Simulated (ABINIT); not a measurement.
# LiH (Fm-3m): G0W0 in ABINIT against the exchange cutoff

Wanted: the cheapest exchange cutoff that holds the gap of LiH (Fm-3m).

Calculated with ABINIT 10.8.3; PBE and many-body steps on it, plane waves.

The database entry behind the starting cell differs from later determinations by our own check (the deuteride, about 0.2 % short), so it need not match the best structure at ambient conditions.

**1. Set-up**

The structure is cubic, space group Fm-3m (No. 225). The conventional cell has a = 4.074 Å, b = 4.074 Å, c = 4.074 Å, α = 90.00°, β = 90.00°, γ = 90.00°. Nearest to Li lie 6 H at 2.04 Å. Nearest to H lie 6 Li at 2.04 Å. Farther neighbours are not listed.

The cell and positions come from the Crystallography Open Database and are kept as given unless a step says otherwise.

**2. Screening, 8×8×8 mesh, 79 bands, screening to 261.2 eV**

This step: ABINIT 10.8.3; RPA screening on PBE, plane waves, norm-conserving pseudopotentials.

The RPA dielectric matrix is built and inverted for each q.

run.abi reads:

```
acell 3*1.0 Angstrom
rprim 
  -0.000000000000 2.036750000000 2.036750000000
  2.036750000000 -0.000000000000 2.036750000000
  2.036750000000 2.036750000000 -0.000000000000
ntypat 2
znucl 3 1
natom 2
typat 1 2
xred 
  0.000000000000 0.000000000000 0.000000000000
  0.500000000000 0.500000000000 0.500000000000
pp_dirpath "pseudos"
pseudos "Li.upf, H.upf"
ecut 33
ngkpt 8 8 8
nshiftk 1
shiftk 0 0 0
kptopt 1
chksymbreak 0
istwfk *1
occopt 1
irdwfk 1
optdriver 3
nband 79
ecuteps 9.6
inclvkb 2
awtr 1
symchi 1
indata_prefix "in"
outdata_prefix "out"
tmpdata_prefix "tmp"
```

Command:

```
OMP_NUM_THREADS=1 mpirun -n 4 abinit run.abi > log
```

What it wrote:

```text
.Version 10.8.3 of ABINIT. v10.8.2 released Aug 2026.

 Symmetries : space group Fm -3 m (#225); Bravais cF (face-center cubic)
[... echo of the input left out ...]
== DATASET  1 ==================================================================
-   mpi_nproc: 4, omp_nthreads: 1 (-1 if OMP is not activated)

--- !DatasetInfo
iteration_state: {dtset: 1, }
dimensions: {natom: 2, nkpt: 29, mband: 79, nsppol: 1, nspinor: 1, nspden: 1, mpw: 1056, }
cutoff_energies: {ecut:  33.0, pawecutdg:  -1.0, }
electrons: {nelect:   4.00000000E+00, charge:   0.00000000E+00, occopt:   1.00000000E+00, tsmear:   1.00000000E-02, }

 SCREENING: Calculation of the susceptibility and dielectric matrices

 Based on a program developped by R.W. Godby, V. Olevano, G. Onida, and L. Reining.
 Incorporated in ABINIT by V. Olevano, G.-M. Rignanese, and M. Torrent.
.Using double precision arithmetic ; gwpc =  8

[... cell and pseudopotentials left out ...]
--------------------------------------------------------------------------------

 ==== K-mesh for the wavefunctions ====
 Number of points in the irreducible wedge :    29
[... list of points left out ...]
 Together with 48 symmetry operations and time-reversal symmetry
 yields   512 points in the full Brillouin Zone.

 ==== Q-mesh for the screening function ====
 Number of points in the irreducible wedge :    29
[... list of points left out ...]
 Together with 48 symmetry operations and time-reversal symmetry
 yields   512 points in the full Brillouin Zone.

 setmesh: FFT mesh size selected  =    24x   24x   24
          total number of points  =        13824

 vcoul_init : cutoff-mode = AUXILIARY_FUNCTION
 q-points for optical limit:   1
     1)      0.000010    0.000020    0.000030

- screening: taking advantage of time-reversal symmetry
- Maximum band index for partially occupied states nbvw = 2
- Remaining bands to be divided among processors   nbcw = 77
- Number of bands treated by each node ~19

 Number of electrons calculated from density =    4.0000; Expected =    4.0000
 average of density, n =  0.035077
 r_s =    1.8951
 omega_plasma =   18.0662 [eV]

 calculating chi0 at frequencies [eV] :
  1    0.000000E+00    0.000000E+00
  2    0.000000E+00    1.806615E+01

--------------------------------------------------------------------------------
  q-point number  1        q = ( 0.000000, 0.000000, 0.000000) [r.l.u.]
--------------------------------------------------------------------------------
[... chi0 elements left out ...]
 For q-point:  0.000010 0.000020 0.000030
  dielectric constant =   4.0090
  dielectric constant without local fields =   4.4044

  Average fulfillment of the sum rule on Im[epsilon] for q-point    1 :     89.78  [%]
[... wings left out ...]
  q-point number  2        q = ( 0.125000, 0.000000, 0.000000) [r.l.u.]
--------------------------------------------------------------------------------
[... chi0 elements left out ...]
  Average fulfillment of the sum rule on Im[epsilon] for q-point    2 :     98.19  [%]

 [... 27 further q-points ...]
```

The job ended after 60 s (4 MPI ranks of AMD EPYC 7R43, shared host; peak memory 1 GiB; 4 min of CPU time).

Numbers from this step:

| Quantity | Value |
| --- | --- |
| ε∞ with local fields, on this mesh, along the program's q direction | 4.009 |
| the same without local fields | 4.404 |
| plasma frequency | 18.07 eV |
| plane waves in the screening matrix | 169 |

Local fields lower ε∞ by 9 %.

**3. 3.3 Ha**

This step: G0W0 on PBE, plane waves, norm-conserving pseudopotentials.

run.abi, as its differences from that of step 2:

```diff
@@ -23,8 +23,17 @@
 irdwfk 1
-optdriver 3
+optdriver 4
 nband 79
+gwcalctyp 0
+ecutsigx 3.3
+symsigma 1
+nkptgw 2
+kptgw 
+  0.5000000000 0.5000000000 0.0000000000
+  0.0000000000 0.0000000000 0.0000000000
+bdgw 
+  1 5
+  1 6
 ecuteps 9.6
-inclvkb 2
-awtr 1
-symchi 1
+irdscr 1
+ppmodel 1
 indata_prefix "in"
```

What it wrote:

```text
.Version 10.8.3 of ABINIT. v10.8.2 released Aug 2026.

 Symmetries : space group Fm -3 m (#225); Bravais cF (face-center cubic)
[... echo of the input left out ...]
== DATASET  1 ==================================================================
-   mpi_nproc: 4, omp_nthreads: 1 (-1 if OMP is not activated)

--- !DatasetInfo
iteration_state: {dtset: 1, }
dimensions: {natom: 2, nkpt: 29, mband: 79, nsppol: 1, nspinor: 1, nspden: 1, mpw: 1056, }
cutoff_energies: {ecut:  33.0, pawecutdg:  -1.0, }
electrons: {nelect:   4.00000000E+00, charge:   0.00000000E+00, occopt:   1.00000000E+00, tsmear:   1.00000000E-02, }

 SIGMA: Calculation of the GW corrections

 Based on a program developped by R.W. Godby, V. Olevano, G. Onida, and L. Reining.
 Incorporated in ABINIT by V. Olevano, G.-M. Rignanese, and M. Torrent.
.Using double precision arithmetic ; gwpc =  8

[... cell and pseudopotentials left out ...]
--------------------------------------------------------------------------------

 ==== K-mesh for the wavefunctions ====
 Number of points in the irreducible wedge :    29
[... list of points left out ...]
 Together with 48 symmetry operations and time-reversal symmetry
 yields   512 points in the full Brillouin Zone.

 ==== Q-mesh for screening function ====
 Number of points in the irreducible wedge :    29
[... list of points left out ...]
 Together with 48 symmetry operations and time-reversal symmetry
 yields   512 points in the full Brillouin Zone.

 vcoul_init : cutoff-mode = AUXILIARY_FUNCTION
 q-points for optical limit:   1
     1)      0.000010    0.000020    0.000030
 setmesh: FFT mesh size selected  =    20x   20x   20
          total number of points  =         8000

 Number of electrons calculated from density =    4.0000; Expected =    4.0000
 average of density, n =  0.035077
 r_s =    1.8951
 omega_plasma =   18.0662 [eV]

 === KS Band Gaps ===
  >>>> For spin  1
   Minimum direct gap =   3.0221 [eV], located at k-point      :   0.5000  0.5000  0.0000
   Fundamental gap    =   3.0221 [eV], Top of valence bands at :   0.5000  0.5000  0.0000
                                       Bottom of conduction at :   0.5000  0.5000  0.0000
 SIGMA fundamental parameters:
 PLASMON POLE MODEL  1
 number of plane-waves for SigmaX                   27
 number of plane-waves for SigmaC and W             27
 number of plane-waves for wavefunctions          1037
 number of bands                                    79
 number of independent spin polarizations            1
 number of spinorial components                      1
 number of k-points in IBZ                          29
 number of q-points in IBZ                          29
 number of symmetry operations                      48
 number of k-points in BZ                          512
 number of q-points in BZ                          512
 number of frequencies for dSigma/dE                 9
 frequency step for dSigma/dE [eV]                0.25
 number of omega for Sigma on real axis              0
 max omega for Sigma on real axis  [eV]           0.00
 zcut for avoiding poles [eV]                     0.10

 EPSILON^-1 parameters (SCR file):
 dimension of the eps^-1 matrix on file            169
 dimension of the eps^-1 matrix used                27
 number of plane-waves for wavefunctions          1037
 number of bands                                    79
 number of q-points in IBZ                          29
 number of frequencies                               2
 number of real frequencies                          1
 number of imag frequencies                          1

 matrix elements of self-energy operator (all in [eV])

 Perturbative Calculation

--- !SelfEnergy_ee
iteration_state: {dtset: 1, }
kpoint     : [   0.500,    0.500,    0.000, ]
spin       : 1
KS_gap     :    3.022
QP_gap     :    4.615
Delta_QP_KS:    1.592
data: !SigmaeeData |
     Band     E0 <VxcDFT>   SigX SigC(E0)      Z dSigC/dE  Sig(E)    E-E0       E
        1 -44.599 -25.708 -30.946   4.881   0.774  -0.292 -25.984  -0.276 -44.874
        2  -0.348 -11.306 -14.270   1.724   0.778  -0.285 -12.271  -0.965  -1.313
        3   2.674  -7.648  -3.599  -3.276   0.812  -0.232  -7.020   0.628   3.302
        4  10.239  -8.235  -2.455  -4.470   0.779  -0.283  -7.214   1.021  11.261
        5  10.239  -8.235  -2.455  -4.470   0.779  -0.283  -7.214   1.021  11.261

--- !SelfEnergy_ee
iteration_state: {dtset: 1, }
kpoint     : [   0.000,    0.000,    0.000, ]
spin       : 1
KS_gap     :   20.729
QP_gap     :   23.306
Delta_QP_KS:    2.577
data: !SigmaeeData |
     Band     E0 <VxcDFT>   SigX SigC(E0)      Z dSigC/dE  Sig(E)    E-E0       E
        1 -44.649 -25.626 -30.909   4.893   0.782  -0.279 -25.931  -0.305 -44.954
        2  -5.602  -9.916 -15.144   3.516   0.718  -0.393 -11.145  -1.229  -6.830
        3  15.128 -11.718  -3.871  -5.820   0.665  -0.504 -10.370   1.348  16.476
        4  17.057  -8.964  -2.011  -5.339   0.720  -0.389  -7.802   1.162  18.218
        5  17.057  -8.964  -2.011  -5.339   0.720  -0.389  -7.802   1.162  18.218
        6  17.057  -8.964  -2.011  -5.339   0.720  -0.389  -7.802   1.162  18.218

== END DATASET(S) ==============================================================
================================================================================

 -outvars: echo values of variables after computation  --------
           etotal      0.0000000000E+00
            nband          79
             nkpt          29
          spgroup         225
 [... the other variables as echoed above ...]

 Calculation completed.
```

Run time: 3.1 s. Hardware: 4 MPI ranks; peak memory 0.69 GiB.

This step gave:

- G0W0 gap on the points computed: 4.615 eV
- starting gap on the mesh: 3.022 eV
- k of the valence top: 0.5, 0.5, 0
- k of the conduction bottom: 0.5, 0.5, 0
- Z at the valence top: 0.778
- Z at the conduction bottom: 0.812
- least direct G0W0 gap on the computed points: 4.615 eV

**4. 6.6 Ha**

run.abi, as its differences from that of step 3:

```diff
@@ -26,3 +26,3 @@
 gwcalctyp 0
-ecutsigx 3.3
+ecutsigx 6.6
 symsigma 1
```

What it wrote:

```text
.Version 10.8.3 of ABINIT. v10.8.2 released Aug 2026.

 Symmetries : space group Fm -3 m (#225); Bravais cF (face-center cubic)
[... echo of the input left out ...]
== DATASET  1 ==================================================================
-   mpi_nproc: 4, omp_nthreads: 1 (-1 if OMP is not activated)

--- !DatasetInfo
iteration_state: {dtset: 1, }
dimensions: {natom: 2, nkpt: 29, mband: 79, nsppol: 1, nspinor: 1, nspden: 1, mpw: 1056, }
cutoff_energies: {ecut:  33.0, pawecutdg:  -1.0, }
electrons: {nelect:   4.00000000E+00, charge:   0.00000000E+00, occopt:   1.00000000E+00, tsmear:   1.00000000E-02, }

 SIGMA: Calculation of the GW corrections

 Based on a program developped by R.W. Godby, V. Olevano, G. Onida, and L. Reining.
 Incorporated in ABINIT by V. Olevano, G.-M. Rignanese, and M. Torrent.
.Using double precision arithmetic ; gwpc =  8

[... cell and pseudopotentials left out ...]
--------------------------------------------------------------------------------

 ==== K-mesh for the wavefunctions ====
 Number of points in the irreducible wedge :    29
[... list of points left out ...]
 Together with 48 symmetry operations and time-reversal symmetry
 yields   512 points in the full Brillouin Zone.

 ==== Q-mesh for screening function ====
 Number of points in the irreducible wedge :    29
[... list of points left out ...]
 Together with 48 symmetry operations and time-reversal symmetry
 yields   512 points in the full Brillouin Zone.

 vcoul_init : cutoff-mode = AUXILIARY_FUNCTION
 q-points for optical limit:   1
     1)      0.000010    0.000020    0.000030
 setmesh: FFT mesh size selected  =    24x   24x   24
          total number of points  =        13824

 Number of electrons calculated from density =    4.0000; Expected =    4.0000
[...]
number of omega for Sigma on real axis              0
 max omega for Sigma on real axis  [eV]           0.00
 zcut for avoiding poles [eV]                     0.10

 EPSILON^-1 parameters (SCR file):
 dimension of the eps^-1 matrix on file            169
 dimension of the eps^-1 matrix used                89
 number of plane-waves for wavefunctions          1037
 number of bands                                    79
 number of q-points in IBZ                          29
 number of frequencies                               2
 number of real frequencies                          1
 number of imag frequencies                          1

 matrix elements of self-energy operator (all in [eV])

 Perturbative Calculation

--- !SelfEnergy_ee
iteration_state: {dtset: 1, }
kpoint     : [   0.500,    0.500,    0.000, ]
spin       : 1
KS_gap     :    3.022
QP_gap     :    4.890
Delta_QP_KS:    1.868
data: !SigmaeeData |
     Band     E0 <VxcDFT>   SigX SigC(E0)      Z dSigC/dE  Sig(E)    E-E0       E
        1 -44.599 -25.708 -36.822   5.246   0.772  -0.295 -30.239  -4.531 -49.130
        2  -0.348 -11.306 -14.492   1.472   0.772  -0.295 -12.630  -1.324  -1.672
        3   2.674  -7.648  -3.682  -3.295   0.812  -0.232  -7.103   0.544   3.218
[...]
--- !SelfEnergy_ee
iteration_state: {dtset: 1, }
kpoint     : [   0.000,    0.000,    0.000, ]
spin       : 1
KS_gap     :   20.729
QP_gap     :   22.961
Delta_QP_KS:    2.231
data: !SigmaeeData |
     Band     E0 <VxcDFT>   SigX SigC(E0)      Z dSigC/dE  Sig(E)    E-E0       E
[...]
5  17.057  -8.964  -2.317  -5.407   0.720  -0.389  -8.071   0.893  17.949
        6  17.057  -8.964  -2.317  -5.407   0.720  -0.389  -8.071   0.893  17.949

== END DATASET(S) ==============================================================
================================================================================

 -outvars: echo values of variables after computation  --------
           etotal      0.0000000000E+00
            nband          79
             nkpt          29
          spgroup         225
 [... the other variables as echoed above ...]

 Calculation completed.
```

Wall time 7.3 s (4 MPI ranks); peak memory 1.1 GiB.

Numbers from this step:

```
G0W0 gap on the points computed              : 4.89 eV
starting gap on the mesh                     : 3.022 eV
k of the valence top                         : 0.5, 0.5, 0
k of the conduction bottom                   : 0.5, 0.5, 0
Z at the valence top                         : 0.772
Z at the conduction bottom                   : 0.812
least direct G0W0 gap on the computed points : 4.89 eV
```

(Part 1 of 2 ends here.)

[Paths, hosts, dates, memory and timing lines, banners, echoed tables and standing remarks are left out of the program output.]

[Logs are printed without paths, hosts, clocks, repeated set-up lines and the standing remarks that a program may print on its own settings, such as how far it seeks lower states.]

[Runs of the session that timed out or met a known fault of the program may be left out.]

[Hosts, paths, dates, database ids (printed as entryN), source tags and the programs' standing remarks are cut or masked in the printed files.]

[G0W0 gaps are taken among the corrected bands and points alone; a level outside them can change the order at an edge.]

[Where the unnamed code stands beside ABINIT at settings called matched, ABINIT's density can come from a denser mesh and the files from another edition; pairs whose starting gaps differed by over 0.03 eV were left out, so agreement reads better than it is.]
